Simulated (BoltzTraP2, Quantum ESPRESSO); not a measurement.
# Band extrema and thermoelectric coefficients of MgS, part 2 of 6

Aim: where do the bands of MgS have their extrema, how heavy are electrons and holes, and what Seebeck coefficient follows?

Quantum ESPRESSO 7.5; DFT PBEsol, scalar-relativistic, plane waves, GBRV ultrasoft pseudopotentials.

So far, gap on the ground-state mesh (eV): step 2 (a first look on a coarse mesh) 3.28.

### Step 3. Relaxation

Band edges move by tens of meV for each per cent of volume, so cell and ions are relaxed before anything is read from the bands.

relax.in

```
&control
   calculation = 'vc-relax'
   prefix = 'x'
   outdir = './tmp'
   pseudo_dir = './pseudo'
   tprnfor = .true.
   tstress = .true.
   forc_conv_thr = 2.0d-05
   etot_conv_thr = 1.0d-07
   nstep = 40
/
&system
   ibrav = 0
   nat = 2
   ntyp = 2
   ecutwfc = 45.0
   ecutrho = 270.0
   occupations = 'fixed'
   nbnd = 10
/
&electrons
   conv_thr = 1.0d-11
   mixing_beta = 0.7
   electron_maxstep = 100
/
&ions
/
&cell
   press_conv_thr = 0.1
/
ATOMIC_SPECIES
 Mg     24.3050  Mg.upf
 S      32.0600  S.upf
CELL_PARAMETERS angstrom
     0.000000000    2.833120000    2.833120000
     2.833120000    0.000000000    2.833120000
     2.833120000    2.833120000    0.000000000
ATOMIC_POSITIONS crystal
 Mg     0.000000000   0.000000000   0.000000000
 S      0.750000000   0.750000000   0.750000000
K_POINTS automatic
 6 6 6 0 0 0
```

On the command line:

```bash
OMP_NUM_THREADS=1 mpirun -n 4 pw.x -nk 4 -in relax.in > relax.out
```

Output:

```text
[banner, memory and clock lines left out]
Program PWSCF v.7.5

     Message from routine setup:
     using ibrav=0 with symmetry is DISCOURAGED, use correct ibrav instead

     G-vector sticks info

     bravais-lattice index     =            0
     lattice parameter (alat)  =       7.5714  a.u.
     unit-cell volume          =     306.9174 (a.u.)^3
     number of atoms/cell      =            2
     number of atomic types    =            2
     number of electrons       =        16.00
     number of Kohn-Sham states=           10
     kinetic-energy cutoff     =      45.0000  Ry
     charge density cutoff     =     270.0000  Ry
     scf convergence threshold =      1.0E-11
     mixing beta               =       0.7000
     number of iterations used =            8  plain     mixing
     energy convergence thresh.=      1.0E-07
     force convergence thresh. =      2.0E-05
     press convergence thresh. =      1.0E-01
     Exchange-correlation= SLA  PW   PSX  PSC
                           (   1   4  10   8   0   0   0)
     nstep                     =           40

     celldm(1)=   7.571446  celldm(2)=   0.000000  celldm(3)=   0.000000
     celldm(4)=   0.000000  celldm(5)=   0.000000  celldm(6)=   0.000000

     crystal axes: (cart. coord. in units of alat)
               a(1) = (   0.000000   0.707107   0.707107 )
               a(2) = (   0.707107   0.000000   0.707107 )
               a(3) = (   0.707107   0.707107   0.000000 )

     reciprocal axes: (cart. coord. in units 2 pi/alat)
               b(1) = ( -0.707107  0.707107  0.707107 )
               b(2) = (  0.707107 -0.707107  0.707107 )
               b(3) = (  0.707107  0.707107 -0.707107 )

     PseudoPot. # 1 for Mg read from file:
     ./pseudo/Mg.upf
     Pseudo is Ultrasoft, Zval = 10.0
     Using radial grid of  821 points,  7 beta functions with:
                l(1) =   0
                l(2) =   0
                l(3) =   0
                l(4) =   1
                l(5) =   1
                l(6) =   2
                l(7) =   2
     Q(r) pseudized with  8 coefficients,  rinner =    1.200   1.200   1.200
                                                       1.200   1.200

     PseudoPot. # 2 for S  read from file:
     ./pseudo/S.upf
     Pseudo is Ultrasoft + core correction, Zval =  6.0
     Using radial grid of  907 points,  6 beta functions with:
                l(1) =   0
                l(2) =   0
                l(3) =   1
                l(4) =   1
                l(5) =   2
                l(6) =   2
     Q(r) pseudized with  8 coefficients,  rinner =    1.300   1.300   1.300
                                                       1.300   1.300

     atomic species   valence    mass     pseudopotential
     Mg               10.00    24.30500     Mg( 1.00)
     S                 6.00    32.06000     S ( 1.00)

     24 Sym. Ops. (no inversion) found

   Cartesian axes

     site n.     atom                  positions (alat units)
         1        Mg     tau(   1) = (   0.0000000   0.0000000   0.0000000  )
         2        S      tau(   2) = (   1.0606602   1.0606602   1.0606602  )

     number of k points=    16
                       cart. coord. in units 2pi/alat
        k(    1) = (   0.0000000   0.0000000   0.0000000), wk =   0.0092593
        k(    2) = (   0.1178511   0.1178511  -0.1178511), wk =   0.0740741
        k(    3) = (   0.2357023   0.2357023  -0.2357023), wk =   0.0740741
        k(    4) = (  -0.3535534  -0.3535534   0.3535534), wk =   0.0370370
        k(    5) = (   0.2357023   0.0000000  -0.0000000), wk =   0.0555556
        k(    6) = (   0.3535534   0.1178511  -0.1178511), wk =   0.2222222
        k(    7) = (  -0.2357023  -0.4714045   0.4714045), wk =   0.2222222
        k(    8) = (  -0.1178511  -0.3535534   0.3535534), wk =   0.2222222
        k(    9) = (   0.0000000  -0.2357023   0.2357023), wk =   0.1111111
        k(   10) = (   0.4714045   0.0000000  -0.0000000), wk =   0.0555556
        k(   11) = (  -0.1178511  -0.5892557   0.5892557), wk =   0.2222222
        k(   12) = (  -0.0000000  -0.4714045   0.4714045), wk =   0.1111111
        k(   13) = (  -0.7071068   0.0000000   0.0000000), wk =   0.0277778
        k(   14) = (  -0.2357023  -0.4714045   0.7071068), wk =   0.2222222
        k(   15) = (  -0.1178511  -0.3535534   0.5892557), wk =   0.2222222
        k(   16) = (  -0.7071068   0.2357023   0.0000000), wk =   0.1111111

     Dense  grid:    23049 G-vectors     FFT dimensions: (  40,  40,  40)

     Smooth grid:    12387 G-vectors     FFT dimensions: (  36,  36,  36)

     Initial potential from superposition of free atoms

     starting charge      15.6997, renormalised to      16.0000
     Starting wfcs are    9 randomized atomic wfcs +    1 random wfcs

     per-process dynamical memory:    41.5 Mb

     Self-consistent Calculation

     iteration #  1     ecut=    45.00 Ry     beta= 0.70
     Davidson diagonalization with overlap
     ethr =  1.00E-02,  avg # of iterations =  6.0

     total energy              =    -149.27783059 Ry
     estimated scf accuracy    <       0.17509070 Ry

     iteration #  2     ecut=    45.00 Ry     beta= 0.70
     Davidson diagonalization with overlap
     ethr =  1.09E-03,  avg # of iterations =  2.0

     total energy              =    -149.32779194 Ry
     estimated scf accuracy    <       0.03762673 Ry

     iteration #  3     ecut=    45.00 Ry     beta= 0.70
     Davidson diagonalization with overlap
     ethr =  2.35E-04,  avg # of iterations =  2.0

     total energy              =    -149.33453068 Ry
     estimated scf accuracy    <       0.00078374 Ry

     iteration #  4     ecut=    45.00 Ry     beta= 0.70
     Davidson diagonalization with overlap
     ethr =  4.90E-06,  avg # of iterations =  8.2

     total energy              =    -149.33464116 Ry
     estimated scf accuracy    <       0.00006431 Ry

     iteration #  5     ecut=    45.00 Ry     beta= 0.70
     Davidson diagonalization with overlap
     ethr =  4.02E-07,  avg # of iterations =  2.0

     total energy              =    -149.33465512 Ry
     estimated scf accuracy    <       0.00000024 Ry

     iteration #  6     ecut=    45.00 Ry     beta= 0.70
     Davidson diagonalization with overlap
     ethr =  1.48E-09,  avg # of iterations =  5.6

     total energy              =    -149.33465585 Ry
     estimated scf accuracy    <       0.00000019 Ry

     iteration #  7     ecut=    45.00 Ry     beta= 0.70
     Davidson diagonalization with overlap
     ethr =  1.18E-09,  avg # of iterations =  2.0

     total energy              =    -149.33465588 Ry
     estimated scf accuracy    <          9.5E-10 Ry

[...]
b(1) = ( -0.709343  0.709343  0.709343 )
               b(2) = (  0.709343 -0.709343  0.709343 )
               b(3) = (  0.709343  0.709343 -0.709343 )

     PseudoPot. # 1 for Mg read from file:
     ./pseudo/Mg.upf
     Pseudo is Ultrasoft, Zval = 10.0
     Using radial grid of  821 points,  7 beta functions with:
                l(1) =   0
                l(2) =   0
                l(3) =   0
                l(4) =   1
                l(5) =   1
                l(6) =   2
                l(7) =   2
     Q(r) pseudized with  8 coefficients,  rinner =    1.200   1.200   1.200
[...]
PseudoPot. # 2 for S  read from file:
     ./pseudo/S.upf
     Pseudo is Ultrasoft + core correction, Zval =  6.0
     Using radial grid of  907 points,  6 beta functions with:
                l(1) =   0
                l(2) =   0
                l(3) =   1
                l(4) =   1
                l(5) =   2
                l(6) =   2
     Q(r) pseudized with  8 coefficients,  rinner =    1.300   1.300   1.300
[...]
atomic species   valence    mass     pseudopotential
     Mg               10.00    24.30500     Mg( 1.00)
     S                 6.00    32.06000     S ( 1.00)

     24 Sym. Ops. (no inversion) found

   Cartesian axes

     site n.     atom                  positions (alat units)
         1        Mg     tau(   1) = (   0.0000000   0.0000000  -0.0000000  )
         2        S      tau(   2) = (   1.0573163   1.0573163   1.0573163  )

     number of k points=    16
                       cart. coord. in units 2pi/alat
[...]
k(    9) = (   0.0000000  -0.2364477   0.2364477), wk =   0.1111111
        k(   10) = (   0.4728954   0.0000000  -0.0000000), wk =   0.0555556
        k(   11) = (  -0.1182238  -0.5911192   0.5911192), wk =   0.2222222
        k(   12) = (  -0.0000000  -0.4728954   0.4728954), wk =   0.1111111
        k(   13) = (  -0.7093431   0.0000000   0.0000000), wk =   0.0277778
        k(   14) = (  -0.2364477  -0.4728954   0.7093431), wk =   0.2222222
        k(   15) = (  -0.1182238  -0.3546715   0.5911192), wk =   0.2222222
        k(   16) = (  -0.7093431   0.2364477   0.0000000), wk =   0.1111111

     Dense  grid:    22899 G-vectors     FFT dimensions: (  40,  40,  40)

     Smooth grid:    12339 G-vectors     FFT dimensions: (  36,  36,  36)

     Initial potential from superposition of free atoms

     starting charge      15.6997, renormalised to      16.0000
     Starting wfcs are    9 randomized atomic wfcs +    1 random wfcs

     per-process dynamical memory:    46.2 Mb

     Self-consistent Calculation

[...]
c_bands:  1 eigenvalues not converged
     c_bands:  1 eigenvalues not converged
[...]
total energy              =    -149.33462755 Ry
[...]
iteration #  4     ecut=    45.00 Ry     beta= 0.70
     Davidson diagonalization with overlap
     ethr =  4.39E-06,  avg # of iterations =  3.8

     total energy              =    -149.33469103 Ry
     estimated scf accuracy    <       0.00002727 Ry

     iteration #  5     ecut=    45.00 Ry     beta= 0.70
     Davidson diagonalization with overlap
     ethr =  1.70E-07,  avg # of iterations =  2.8

     total energy              =    -149.33469853 Ry
     estimated scf accuracy    <       0.00000047 Ry

     iteration #  6     ecut=    45.00 Ry     beta= 0.70
     Davidson diagonalization with overlap
     ethr =  2.94E-09,  avg # of iterations =  3.9

     total energy              =    -149.33469883 Ry
     estimated scf accuracy    <       0.00000003 Ry

     iteration #  7     ecut=    45.00 Ry     beta= 0.70
     Davidson diagonalization with overlap
     ethr =  1.78E-10,  avg # of iterations =  3.2

     total energy              =    -149.33469883 Ry
     estimated scf accuracy    <          1.1E-09 Ry

     iteration #  8     ecut=    45.00 Ry     beta= 0.70
     Davidson diagonalization with overlap
     ethr =  7.02E-12,  avg # of iterations =  3.5

     total energy              =    -149.33469883 Ry
     estimated scf accuracy    <          2.9E-10 Ry

     iteration #  9     ecut=    45.00 Ry     beta= 0.70
     Davidson diagonalization with overlap
     ethr =  1.83E-12,  avg # of iterations =  2.0

     total energy              =    -149.33469883 Ry
     estimated scf accuracy    <          1.3E-11 Ry

     iteration # 10     ecut=    45.00 Ry     beta= 0.70
     Davidson diagonalization with overlap
     ethr =  1.00E-13,  avg # of iterations =  3.2

     total energy              =    -149.33469883 Ry
     estimated scf accuracy    <          7.3E-13 Ry

     iteration # 11     ecut=    45.00 Ry     beta= 0.70
     Davidson diagonalization with overlap
     ethr =  1.00E-13,  avg # of iterations =  1.0

     End of self-consistent calculation

          k = 0.0000 0.0000 0.0000 (  1471 PWs)   bands (ev):

[...]
k = 0.1182 0.1182-0.1182 (  1531 PWs)   bands (ev):

[...]
k = 0.2364 0.2364-0.2364 (  1540 PWs)   bands (ev):

[...]
k =-0.3547-0.3547 0.3547 (  1538 PWs)   bands (ev):

[...]
k = 0.2364 0.0000-0.0000 (  1531 PWs)   bands (ev):

[...]
k = 0.3547 0.1182-0.1182 (  1549 PWs)   bands (ev):

[...]
k =-0.2364-0.4729 0.4729 (  1547 PWs)   bands (ev):

[...]
k =-0.1182-0.3547 0.3547 (  1557 PWs)   bands (ev):

[...]
k = 0.0000-0.2364 0.2364 (  1542 PWs)   bands (ev):

   -70.4134 -37.3790 -37.3781 -37.3778  -7.9073   1.1467   2.3001   2.8887
     8.4276  10.2940

          k = 0.4729 0.0000-0.0000 (  1552 PWs)   bands (ev):

   -70.4133 -37.3797 -37.3784 -37.3784  -7.6149   0.6412   2.1769   2.1769
     7.4876   8.9751

          k =-0.1182-0.5911 0.5911 (  1553 PWs)   bands (ev):

   -70.4133 -37.3801 -37.3788 -37.3785  -7.4144   0.3388   1.5957   2.1087
     7.4348   9.3080

          k =-0.0000-0.4729 0.4729 (  1550 PWs)   bands (ev):

   -70.4133 -37.3798 -37.3792 -37.3783  -7.4054   0.5535   0.9630   2.3269
     8.1669  10.3155

          k =-0.7093 0.0000 0.0000 (  1572 PWs)   bands (ev):

   -70.4133 -37.3804 -37.3787 -37.3787  -7.3520   0.1347   1.9511   1.9511
     6.7087   8.5465

          k =-0.2364-0.4729 0.7093 (  1548 PWs)   bands (ev):

   -70.4133 -37.3797 -37.3787 -37.3783  -7.5409   0.5085   1.6608   2.2950
     8.5472  10.0143

          k =-0.1182-0.3547 0.5911 (  1556 PWs)   bands (ev):

   -70.4133 -37.3799 -37.3790 -37.3784  -7.4054   0.4061   1.2990   2.0871
     8.6253   9.9489

          k =-0.7093 0.2364 0.0000 (  1558 PWs)   bands (ev):

   -70.4133 -37.3800 -37.3790 -37.3786  -7.3452   0.4498   1.4092   1.7100
     7.8278   9.7620

     highest occupied, lowest unoccupied level (ev):     3.0042    6.3328

!    total energy              =    -149.33469883 Ry
     estimated scf accuracy    <          4.0E-15 Ry

     The total energy is the sum of the following terms:
     one-electron contribution =    -114.44210272 Ry
     hartree contribution      =      57.60129841 Ry
     xc contribution           =     -25.06075265 Ry
     ewald contribution        =     -67.43314187 Ry

     convergence has been achieved in  11 iterations

     Forces acting on atoms (cartesian axes, Ry/au):

     atom    1 type  1   force =    -0.00000000   -0.00000000   -0.00000000
     atom    2 type  2   force =    -0.00000000    0.00000000   -0.00000000

     Total force =     0.000000     Total SCF correction =     0.000000

     Computing stress (Cartesian axis) and pressure

          total   stress  (Ry/bohr**3)                   (kbar)     P=        0.02
   0.00000016   0.00000000   0.00000000            0.02        0.00        0.00
   0.00000000   0.00000016   0.00000000            0.00        0.02        0.00
  -0.00000000   0.00000000   0.00000016           -0.00        0.00        0.02

     XML data file, charge density, pseudopotentials, collected wavefunctions
```

Elapsed: 11 s, on 4 MPI ranks of Arm Neoverse V2, shared host; peak memory 0.08 GiB; 42 s of CPU time.

The steps of the relaxation:

| step | energy less that of the first step (eV) | largest force (eV/Å) | volume (Å³) |
| --- | --- | --- | --- |
| 1 | 0.0000 | 0.0000 | 45.48 |
| 2 | -0.0004 | 0.0000 | 45.36 |
| 3 | -0.0007 | 0.0000 | 45.17 |
| 4 | -0.0007 | 0.0000 | 45.05 |
| 5 | -0.0007 | 0.0000 | 45.05 |
| 6 | -0.0006 | 0.0000 | 45.05 |

| conventional cell, symmetrised | before | after | change |
| --- | --- | --- | --- |
| a (Å) | 5.666 | 5.648 | -0.3 % |
| b (Å) | 5.666 | 5.648 | -0.3 % |
| c (Å) | 5.666 | 5.648 | -0.3 % |
| volume (Å³/atom) | 22.74 | 22.53 | -0.9 % |

The relaxed structure:

```
CELL_PARAMETERS angstrom
0.00000 2.82419 2.82419
2.82419 0.00000 2.82419
2.82419 2.82419 0.00000
ATOMIC_POSITIONS crystal
Mg 0.00000 0.00000 0.00000
S 0.75000 0.75000 0.75000
```

Numbers from this step:

```yaml
free_energy: -2031.8021 eV
energy_per_atom: -1015.9010 eV
volume_per_atom: 22.53 Å³
pressure: 0.002 GPa
gap_on_the_ground_state_mesh: 3.329 eV
```

The cell shrank by 0.9 % in volume.

(Part 2 of 6 ends here.)

[Launcher and loader lines and one remark on files are left out of these logs.]

[Logs are printed without paths, hosts, clocks, repeated set-up lines and the standing remarks that a program may print on its own settings, such as how far it seeks lower states.]

[Hosts, paths, dates, database ids (printed as entryN), source tags and the programs' standing remarks are cut or masked in the printed files.]
